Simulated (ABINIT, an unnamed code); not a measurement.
# LiHF2 (C2/m): G0W0 with ABINIT, start to end, part 2 of 3

Wanted: ground state, empty states, screening and self-energy for LiHF2 (C2/m).

ABINIT 10.8.3.22 (patched build); PBEsol and many-body steps on it, plane waves. Known limits of the many-body steps: not at the basis limit; coarse k mesh.

So far. Step 2 (Ground state): The gap is indirect, with the least direct gap 0.13 eV higher.

**3. Bands along the symmetry lines**

Level of this step: DFT, PBEsol, plane waves, norm-conserving pseudopotentials (ABINIT).

The cheap functional maps the bands first; the places of the edges decide which points the dearer methods must see.

File run.abi:

```
acell 3*1.0 Angstrom
rprim 
  2.547496000000 -1.534899000000 0.000000000000
  2.547496000000 1.534899000000 0.000000000000
  -2.526944000000 -0.000000000000 4.201520000000
ntypat 3
znucl 3 1 9
natom 4
typat 1 2 3 3
xred 
  0.000000000000 0.000000000000 0.000000000000
  0.000000000000 0.000000000000 0.500000000000
  0.209803000000 0.209803000000 0.750702000000
  0.790197000000 0.790197000000 0.249298000000
pp_dirpath "pseudos"
pseudos "Li.upf, H.upf, F.upf"
ecut 36
iscf -2
irdden 1
kptopt 0
nkpt 76
kpt 
  0.00000000 0.00000000 0.00000000
  -0.04669799 0.04669799 0.00000000
  -0.09339598 0.09339598 0.00000000
  -0.14009397 0.14009397 0.00000000
  -0.18679196 0.18679196 0.00000000
  -0.23348995 0.23348995 0.00000000
  -0.28018794 0.28018794 0.00000000
  -0.32688593 0.32688593 0.00000000
  -0.37358392 0.37358392 -0.00000000
  -0.62641608 -0.37358392 0.00000000
  -0.61061407 -0.38938593 0.00000000
  -0.59481206 -0.40518794 0.00000000
  -0.57901005 -0.42098995 0.00000000
  -0.56320804 -0.43679196 0.00000000
  -0.54740603 -0.45259397 0.00000000
  -0.53160402 -0.46839598 0.00000000
  -0.51580201 -0.48419799 0.00000000
  -0.50000000 -0.50000000 0.00000000
  -0.43750000 -0.43750000 0.00000000
  -0.37500000 -0.37500000 0.00000000
  -0.31250000 -0.31250000 0.00000000
  -0.25000000 -0.25000000 0.00000000
  -0.18750000 -0.18750000 0.00000000
  -0.12500000 -0.12500000 0.00000000
  -0.06250000 -0.06250000 0.00000000
  0.00000000 0.00000000 0.00000000
  -0.06250000 -0.06250000 0.06250000
  -0.12500000 -0.12500000 0.12500000
  -0.18750000 -0.18750000 0.18750000
  -0.25000000 -0.25000000 0.25000000
  -0.31250000 -0.31250000 0.31250000
  -0.37500000 -0.37500000 0.37500000
  -0.43750000 -0.43750000 0.43750000
  -0.50000000 -0.50000000 0.50000000
  -0.52407588 -0.47592412 0.50000000
  -0.54815177 -0.45184823 0.50000000
  -0.57222765 -0.42777235 0.50000000
  -0.59630353 -0.40369647 0.50000000
  -0.62037942 -0.37962058 0.50000000
  -0.64445530 -0.35554470 0.50000000
  -0.66853119 -0.33146881 0.50000000
  -0.69260707 -0.30739293 0.50000000
  -0.30739293 0.30739293 0.50000000
  -0.26896881 0.26896881 0.50000000
  -0.23054470 0.23054470 0.50000000
  -0.19212058 0.19212058 0.50000000
  -0.15369647 0.15369647 0.50000000
  -0.11527235 0.11527235 0.50000000
  -0.07684823 0.07684823 0.50000000
  -0.03842412 0.03842412 0.50000000
  0.00000000 0.00000000 0.50000000
  0.00000000 0.00000000 0.43750000
  0.00000000 0.00000000 0.37500000
  0.00000000 0.00000000 0.31250000
  0.00000000 0.00000000 0.25000000
  0.00000000 0.00000000 0.18750000
  0.00000000 0.00000000 0.12500000
  0.00000000 0.00000000 0.06250000
  0.00000000 0.00000000 0.00000000
  -0.50000000 0.00000000 0.50000000
  -0.43750000 0.00000000 0.43750000
  -0.37500000 0.00000000 0.37500000
  -0.31250000 0.00000000 0.31250000
  -0.25000000 0.00000000 0.25000000
  -0.18750000 0.00000000 0.18750000
  -0.12500000 0.00000000 0.12500000
  -0.06250000 0.00000000 0.06250000
  0.00000000 0.00000000 0.00000000
  -0.06250000 0.00000000 0.00000000
  -0.12500000 0.00000000 0.00000000
  -0.18750000 0.00000000 0.00000000
  -0.25000000 0.00000000 0.00000000
  -0.31250000 0.00000000 0.00000000
  -0.37500000 0.00000000 0.00000000
  -0.43750000 0.00000000 0.00000000
  -0.50000000 0.00000000 -0.00000000
istwfk *1
nband 16
nbdbuf 2
tolwfr 1e-08
nstep 40
prtwf 0
prtvol 0
indata_prefix "in"
outdata_prefix "out"
tmpdata_prefix "tmp"
```

The run is started by

```
$ abinit run.abi > log
```

Numbers of over 12 decimals in the logs are rounded to 6 here.

The program printed:

```text
.Version 10.8.3.22 of ABINIT. v10.8.2 released Aug 2026.

 Symmetries : space group C2/m (# 12); Bravais mC (1-face-center monocl.)
[... echo of the input left out ...]
== DATASET  1 ==================================================================
-   mpi_nproc: 1, omp_nthreads: -1 (-1 if OMP is not activated)

--- !DatasetInfo
iteration_state: {dtset: 1, }
dimensions: {natom: 4, nkpt: 76, mband: 16, nsppol: 1, nspinor: 1, nspden: 1, mpw: 2327, }
cutoff_energies: {ecut:  36.0, pawecutdg:  -1.0, }
electrons: {nelect:   1.80000000E+01, charge:   0.00000000E+00, occopt:   1.00000000E+00, tsmear:   1.00000000E-02, }

 Real(R)+Recip(G) space primitive vectors, cartesian coordinates (Bohr,Bohr^-1):
 R(1)=  4.8140697 -2.9005387  0.0000000  G(1)=  0.1038622 -0.1723818  0.0624664
 R(2)=  4.8140697  2.9005387  0.0000000  G(2)=  0.1038622  0.1723818  0.0624664
 R(3)= -4.7752321  0.0000000  7.9397221  G(3)=  0.0000000  0.0000000  0.1259490
 Unit cell volume ucvol=  2.2173096E+02 bohr^3
 Angles (23,13,12)=  1.16197186E+02  1.16197186E+02  6.21390048E+01 degrees

 getcut: wavevector=  0.0000  0.0000  0.0000  ngfft=  32  32  54
         ecut(hartree)=     36.000   => boxcut(ratio)=   2.10945

--- Pseudopotential description ------------------------------------------------
- Li Generated using ONCVPSP code by D. R. Hamann
-  3.00000   3.00000  180301                  znucl, zion, pspdat
12 -116133 1 -1 1944                          pspcod,pspxc,lmax,lloc,mmax
     nproj     2     2     0
  pspatm : epsatm=    2.60875052
         --- l  ekb(1:nproj) -->
             0   -4.855856   -1.482423
             1   -2.171544   -0.427615
 pspatm: atomic psp has been read  and splines computed

- H Generated using ONCVPSP code by D. R. Hamann
-  1.00000   1.00000  180301                  znucl, zion, pspdat
12 -116133 1 -1 1180                          pspcod,pspxc,lmax,lloc,mmax
     nproj     2     1     0
  pspatm : epsatm=    0.35585368
         --- l  ekb(1:nproj) -->
             0   -1.674911   -0.523609
             1   -0.494138
 pspatm: atomic psp has been read  and splines computed

- F Generated using ONCVPSP code by D. R. Hamann
-  9.00000   7.00000  180301                  znucl, zion, pspdat
12 -116133 2 -1 832                           pspcod,pspxc,lmax,lloc,mmax
     nproj     2     2     1
  pspatm : epsatm=    4.89824381
         --- l  ekb(1:nproj) -->
[...]
2   -2.394754
 pspatm: atomic psp has been read  and splines computed

--------------------------------------------------------------------------------

================================================================================
 prteigrs : about to open file out_EIG
 Non-SCF case, kpt    1 (  0.00000  0.00000  0.00000), residuals and eigenvalues=
  1.38E-09  8.53E-10  1.34E-09  4.16E-09  5.17E-09  2.14E-09  3.42E-09  3.66E-09
[...]
Non-SCF case, kpt    3 ( -0.09340  0.09340  0.00000), residuals and eigenvalues=
[...]
5.8132E-01  5.9504E-01  6.2356E-01  6.5631E-01
[...]
Non-SCF case, kpt   75 ( -0.43750  0.00000  0.00000), residuals and eigenvalues=
[...]
Non-SCF case, kpt   76 ( -0.50000  0.00000 -0.00000), residuals and eigenvalues=
[...]
-1.5606E+00 -8.4315E-01 -8.0705E-01 -2.5898E-01 -1.8092E-01 -1.4901E-01
 -1.3687E-01 -1.2937E-01 -1.0082E-01  3.9810E-01  4.2974E-01  4.4976E-01
[...]
--- !ResultsGS
iteration_state: {dtset: 1, }
comment   : Summary of ground state results
lattice_vectors:
- [  4.8140697,  -2.9005387,   0.0000000, ]
- [  4.8140697,   2.9005387,   0.0000000, ]
- [ -4.7752321,  -0.0000000,   7.9397221, ]
lattice_lengths: [   5.62036,    5.62036,    9.26510, ]
lattice_angles: [116.197, 116.197,  62.139, ] # degrees, (23, 13, 12)
lattice_volume:   2.2173096E+02
convergence: {deltae:  0.000E+00, res2:  0.000E+00, residm:  9.988E-09, diffor:  0.000E+00, }
etotal    :  -5.70206115E+01
entropy   :   0.00000000E+00
fermie    :  -9.54477673E-02
cartesian_stress_tensor: null
pressure_GPa: null
xred      :
- [  0.0000E+00,   0.0000E+00,   0.0000E+00, Li]
- [ -1.8873E-18,  -1.8873E-18,   5.0000E-01,  H]
- [  2.0980E-01,   2.0980E-01,   7.5070E-01,  F]
- [  7.9020E-01,   7.9020E-01,   2.4930E-01,  F]
cartesian_forces: null
force_length_stats: {min: null, max: null, mean: null, }

 Integrated electronic density in atomic spheres:
 ------------------------------------------------
 Atom  Sphere_radius  Integrated_density
[...]
================================================================================

 ----iterations are completed or convergence reached----

 Mean square residual over all n,k,spin=   40.859E-10; max=  99.880E-10
 reduced coordinates (array xred) for    4 atoms
[...]
0.209803000000      0.209803000000      0.750702000000
       0.790197000000      0.790197000000      0.249298000000

 cartesian coordinates (angstrom) at end:
[...]
3     -0.828037    -0.000000     3.154089
    4      3.396085     0.000000     1.047431
 length scales=  1.889726125908  1.889726125908  1.889726125908 bohr
              =  1.000000000000  1.000000000000  1.000000000000 angstroms
 prteigrs : about to open file out_EIG
 Eigenvalues (hartree) for nkpt=  76  k points:
 kpt#   1, nband= 16, wtk=  1.00000, kpt=  0.0000  0.0000  0.0000 (reduced coord)
[...]
kpt#   2, nband= 16, wtk=  1.00000, kpt= -0.0467  0.0467  0.0000 (reduced coord)
[...]
kpt#   3, nband= 16, wtk=  1.00000, kpt= -0.0934  0.0934  0.0000 (reduced coord)
[...]
kpt#  75, nband= 16, wtk=  1.00000, kpt= -0.4375  0.0000  0.0000 (reduced coord)
[...]
kpt#  76, nband= 16, wtk=  1.00000, kpt= -0.5000  0.0000  0.0000 (reduced coord)
  -1.56058   -0.84315   -0.80705   -0.25898   -0.18092   -0.14901   -0.13687   -0.12937
  -0.10082    0.39810    0.42974    0.44976    0.53047    0.56556    0.58549    0.62687

== END DATASET(S) ==============================================================
================================================================================

 -outvars: echo values of variables after computation  --------
            nband          16
             nkpt          76
          spgroup          12
 [... the other variables as echoed above ...]

 Calculation completed.
```

Numbers from this step:

* gap: 8.408 eV
* k of the valence top: 0, 0, 0.5
* k of the conduction bottom: 0, 0, 0
* least direct gap: 8.531 eV

The gap is 8.408 eV, +0.003 eV from the run before at this level.

Electronic bands along the path, in eV, zero at the top of the highest filled band:

```csv
point,band 6,band 7,band 8,band 9,band 10,band 11,band 12,band 13
Γ,-0.32,-0.24,-0.21,-0.12,8.41,12.75,17.61,18.99
halfway,-1.14,-0.76,-0.46,-0.20,10.69,14.99,16.33,17.39
C,-1.59,-0.86,-0.59,-0.32,14.07,14.12,14.84,15.37
jump to C2,-1.59,-0.86,-0.59,-0.32,14.07,14.12,14.84,15.37
halfway,-1.35,-0.74,-0.62,-0.17,13.31,14.19,15.23,15.27
Y2,-1.24,-0.72,-0.63,-0.07,12.99,14.07,15.20,15.65
halfway,-1.49,-0.77,-0.19,-0.17,10.37,14.03,16.84,17.65
Γ,-0.32,-0.24,-0.21,-0.12,8.41,12.75,17.61,18.99
halfway,-0.87,-0.51,-0.44,-0.38,10.04,14.50,16.66,18.16
M2,-1.54,-0.72,-0.71,-0.66,12.15,14.70,16.29,17.42
halfway,-1.55,-1.23,-0.86,-0.43,12.88,14.85,15.92,16.79
D,-1.72,-1.62,-0.70,-0.36,14.27,14.40,14.71,16.13
jump to D2,-1.72,-1.62,-0.70,-0.36,14.27,14.40,14.71,16.13
halfway,-1.51,-0.93,-0.23,-0.14,11.27,13.29,16.80,17.31
A,-0.53,-0.42,-0.11,0.00,9.59,12.28,17.04,19.19
halfway,-0.46,-0.37,-0.15,-0.07,8.99,12.48,17.47,19.08
Γ,-0.32,-0.24,-0.21,-0.12,8.41,12.75,17.61,18.99
jump to L2,-0.98,-0.61,-0.39,-0.32,11.58,14.21,15.98,17.32
halfway,-0.67,-0.56,-0.28,-0.20,9.94,14.25,16.49,17.88
Γ,-0.32,-0.24,-0.21,-0.12,8.41,12.75,17.61,18.99
halfway,-0.92,-0.72,-0.56,-0.11,10.20,14.05,16.92,18.17
V2,-1.45,-1.12,-0.92,-0.14,13.43,14.29,14.84,17.04
```

The electronic bands as a text plot (rows in eV, shown from -8.0 to 14.4 only; labels by their first letter):

```
   13.9 |   +    ++++   ++     +      +++++        +  ++    ++
   13.0 |+++    + +++     +++++      +   + +++   ++     ++++    +
   12.1 |      +     ++           +++     +   +++              +
   11.1 |    ++        +        ++         +       ++         +
   10.2 |   +           +                   ++       ++      +
    9.3 |  +             ++   ++              +++      ++  ++
    8.3 |++                +++                   ++      ++
    7.4 |
    6.5 |
    5.5 |
    4.6 |
    3.7 |
    2.7 |
    1.8 |
    0.9 |
   -0.1 |************************    ****************************
   -1.0 |  ****************   ***************** ** ******  ******
   -1.9 |    *****    ***       ****************   ****       ***
   -2.9 |         ****
   -3.8 |
   -4.7 |     *************     ******************          *****
   -5.7 |*****             *****                  **********
   -6.6 |
   -7.5 |
         Γ      C|C Y       Γ      M  D|D     A   Γ|L     Γ     V
```

**4. Empty states on the mesh, 4×4×2 mesh, 68 bands**

The sums over transitions need many empty states on a uniform mesh; this step solves for them.

File run.abi:

```
acell 3*1.0 Angstrom
rprim 
  2.547496000000 -1.534899000000 0.000000000000
  2.547496000000 1.534899000000 0.000000000000
  -2.526944000000 -0.000000000000 4.201520000000
ntypat 3
znucl 3 1 9
natom 4
typat 1 2 3 3
xred 
  0.000000000000 0.000000000000 0.000000000000
  0.000000000000 0.000000000000 0.500000000000
  0.209803000000 0.209803000000 0.750702000000
  0.790197000000 0.790197000000 0.249298000000
pp_dirpath "pseudos"
pseudos "Li.upf, H.upf, F.upf"
ecut 36
ngkpt 4 4 2
nshiftk 1
shiftk 0 0 0
kptopt 1
chksymbreak 0
iscf -2
irdden 1
istwfk *1
nband 68
nbdbuf 6
tolwfr 1e-09
nstep 60
prtvol 0
indata_prefix "in"
outdata_prefix "out"
tmpdata_prefix "tmp"
```

The run is started by

```
$ abinit run.abi > log
```

The program printed:

```text
.Version 10.8.3.22 of ABINIT. v10.8.2 released Aug 2026.

 Symmetries : space group C2/m (# 12); Bravais mC (1-face-center monocl.)
[... echo of the input left out ...]
== DATASET  1 ==================================================================
-   mpi_nproc: 1, omp_nthreads: -1 (-1 if OMP is not activated)

--- !DatasetInfo
iteration_state: {dtset: 1, }
dimensions: {natom: 4, nkpt: 14, mband: 68, nsppol: 1, nspinor: 1, nspden: 1, mpw: 2327, }
cutoff_energies: {ecut:  36.0, pawecutdg:  -1.0, }
electrons: {nelect:   1.80000000E+01, charge:   0.00000000E+00, occopt:   1.00000000E+00, tsmear:   1.00000000E-02, }

 Real(R)+Recip(G) space primitive vectors, cartesian coordinates (Bohr,Bohr^-1):
 R(1)=  4.8140697 -2.9005387  0.0000000  G(1)=  0.1038622 -0.1723818  0.0624664
 R(2)=  4.8140697  2.9005387  0.0000000  G(2)=  0.1038622  0.1723818  0.0624664
 R(3)= -4.7752321  0.0000000  7.9397221  G(3)=  0.0000000  0.0000000  0.1259490
 Unit cell volume ucvol=  2.2173096E+02 bohr^3
 Angles (23,13,12)=  1.16197186E+02  1.16197186E+02  6.21390048E+01 degrees

 getcut: wavevector=  0.0000  0.0000  0.0000  ngfft=  32  32  54
         ecut(hartree)=     36.000   => boxcut(ratio)=   2.10945

--- Pseudopotential description ------------------------------------------------
- Li Generated using ONCVPSP code by D. R. Hamann
-  3.00000   3.00000  180301                  znucl, zion, pspdat
12 -116133 1 -1 1944                          pspcod,pspxc,lmax,lloc,mmax
     nproj     2     2     0
  pspatm : epsatm=    2.60875052
         --- l  ekb(1:nproj) -->
             0   -4.855856   -1.482423
             1   -2.171544   -0.427615
 pspatm: atomic psp has been read  and splines computed

- H Generated using ONCVPSP code by D. R. Hamann
-  1.00000   1.00000  180301                  znucl, zion, pspdat
12 -116133 1 -1 1180                          pspcod,pspxc,lmax,lloc,mmax
     nproj     2     1     0
  pspatm : epsatm=    0.35585368
         --- l  ekb(1:nproj) -->
             0   -1.674911   -0.523609
             1   -0.494138
 pspatm: atomic psp has been read  and splines computed

- F Generated using ONCVPSP code by D. R. Hamann
-  9.00000   7.00000  180301                  znucl, zion, pspdat
12 -116133 2 -1 832                           pspcod,pspxc,lmax,lloc,mmax
     nproj     2     2     1
  pspatm : epsatm=    4.89824381
         --- l  ekb(1:nproj) -->
[...]
2   -2.394754
 pspatm: atomic psp has been read  and splines computed

--------------------------------------------------------------------------------

================================================================================
 prteigrs : about to open file out_EIG
 Non-SCF case, kpt    1 (  0.00000  0.00000  0.00000), residuals and eigenvalues=
  1.04E-10  9.03E-11  4.23E-11  9.90E-11  6.06E-11  1.69E-10  9.50E-11  7.41E-11
  7.92E-11  1.90E-10  2.15E-10  4.54E-11  5.57E-10  5.00E-10  5.03E-10  3.12E-10
  1.61E-10  3.37E-11  7.07E-10  6.97E-10  1.23E-10  6.96E-10  7.84E-10  1.78E-10
[...]
6.21E-07  9.73E-05  6.87E-05  9.55E-05
 -1.5615E+00 -8.5973E-01 -8.0305E-01 -2.9430E-01 -1.0859E-01 -1.0728E-01
 -1.0442E-01 -1.0324E-01 -1.0010E-01  2.1342E-01  3.7287E-01  5.5164E-01
  6.0248E-01  6.0363E-01  6.3679E-01  7.4706E-01  8.3642E-01  8.5245E-01
[...]
2.5363E+00  2.5447E+00  2.6006E+00  2.6131E+00  2.7007E+00  2.7576E+00
  2.8114E+00  2.8488E+00  2.8553E+00  2.9024E+00  2.9248E+00  2.9617E+00
  2.9706E+00  2.9734E+00
 prteigrs : prtvol=0 or 1, do not print more k-points.

--- !ResultsGS
iteration_state: {dtset: 1, }
comment   : Summary of ground state results
lattice_vectors:
- [  4.8140697,  -2.9005387,   0.0000000, ]
- [  4.8140697,   2.9005387,   0.0000000, ]
- [ -4.7752321,  -0.0000000,   7.9397221, ]
lattice_lengths: [   5.62036,    5.62036,    9.26510, ]
lattice_angles: [116.197, 116.197,  62.139, ] # degrees, (23, 13, 12)
lattice_volume:   2.2173096E+02
convergence: {deltae:  0.000E+00, res2:  0.000E+00, residm:  9.947E-10, diffor:  0.000E+00, }
etotal    :  -5.70206115E+01
entropy   :   0.00000000E+00
fermie    :  -9.54477673E-02
cartesian_stress_tensor: null
pressure_GPa: null
xred      :
- [  0.0000E+00,   0.0000E+00,   0.0000E+00, Li]
- [ -1.8873E-18,  -1.8873E-18,   5.0000E-01,  H]
- [  2.0980E-01,   2.0980E-01,   7.5070E-01,  F]
- [  7.9020E-01,   7.9020E-01,   2.4930E-01,  F]
cartesian_forces: null
force_length_stats: {min: null, max: null, mean: null, }

 Integrated electronic density in atomic spheres:
 ------------------------------------------------
 Atom  Sphere_radius  Integrated_density
[...]
================================================================================

 ----iterations are completed or convergence reached----

 Mean square residual over all n,k,spin=   33.334E-11; max=  99.465E-11
 reduced coordinates (array xred) for    4 atoms
[...]
0.209803000000      0.209803000000      0.750702000000
       0.790197000000      0.790197000000      0.249298000000

 cartesian coordinates (angstrom) at end:
    1      0.000000     0.000000     0.000000
    2     -1.263472    -0.000000     2.100760
    3     -0.828037    -0.000000     3.154089
    4      3.396085     0.000000     1.047431
 length scales=  1.889726125908  1.889726125908  1.889726125908 bohr
              =  1.000000000000  1.000000000000  1.000000000000 angstroms
 prteigrs : about to open file out_EIG
 Eigenvalues (hartree) for nkpt=  14  k points:
 kpt#   1, nband= 68, wtk=  0.03125, kpt=  0.0000  0.0000  0.0000 (reduced coord)
[...]
2.39177    2.39417    2.44829    2.45026    2.46333    2.47582    2.53629    2.54467
   2.60056    2.61312    2.70074    2.75761    2.81141    2.84884    2.85526    2.90238
   2.92483    2.96166    2.97065    2.97343
 prteigrs : prtvol=0 or 1, do not print more k-points.

== END DATASET(S) ==============================================================
================================================================================

 -outvars: echo values of variables after computation  --------
            nband          68
             nkpt          14
          spgroup          12
 [... the other variables as echoed above ...]

 Calculation completed.
```

This step gave:

| Item | Value |
| --- | --- |
| gap | 8.408 eV |
| k of the valence top | 0, 0, 0.5 |
| k of the conduction bottom | 0, 0, 0 |
| least direct gap | 8.531 eV |
| k points computed | 14 |
| lowest point of the top converged band, above the valence top | 75.8272 eV |

On this mesh the gap is 8.408 eV.

(Part 2 of 3 ends here.)

[Paths, hosts, dates, memory and timing lines, banners, echoed tables and standing remarks are left out of the program output.]

[Logs are printed without paths, hosts, clocks, repeated set-up lines and the standing remarks that a program may print on its own settings, such as how far it seeks lower states.]

[Runs of the session that timed out or met a known fault of the program may be left out.]

[Hosts, paths, dates, database ids (printed as entryN), source tags and the programs' standing remarks are cut or masked in the printed files.]

[G0W0 gaps are taken among the corrected bands and points alone; a level outside them can change the order at an edge.]

[Where the unnamed code stands beside ABINIT at settings called matched, ABINIT's density can come from a denser mesh and the files from another edition; pairs whose starting gaps differed by over 0.03 eV were left out, so agreement reads better than it is.]
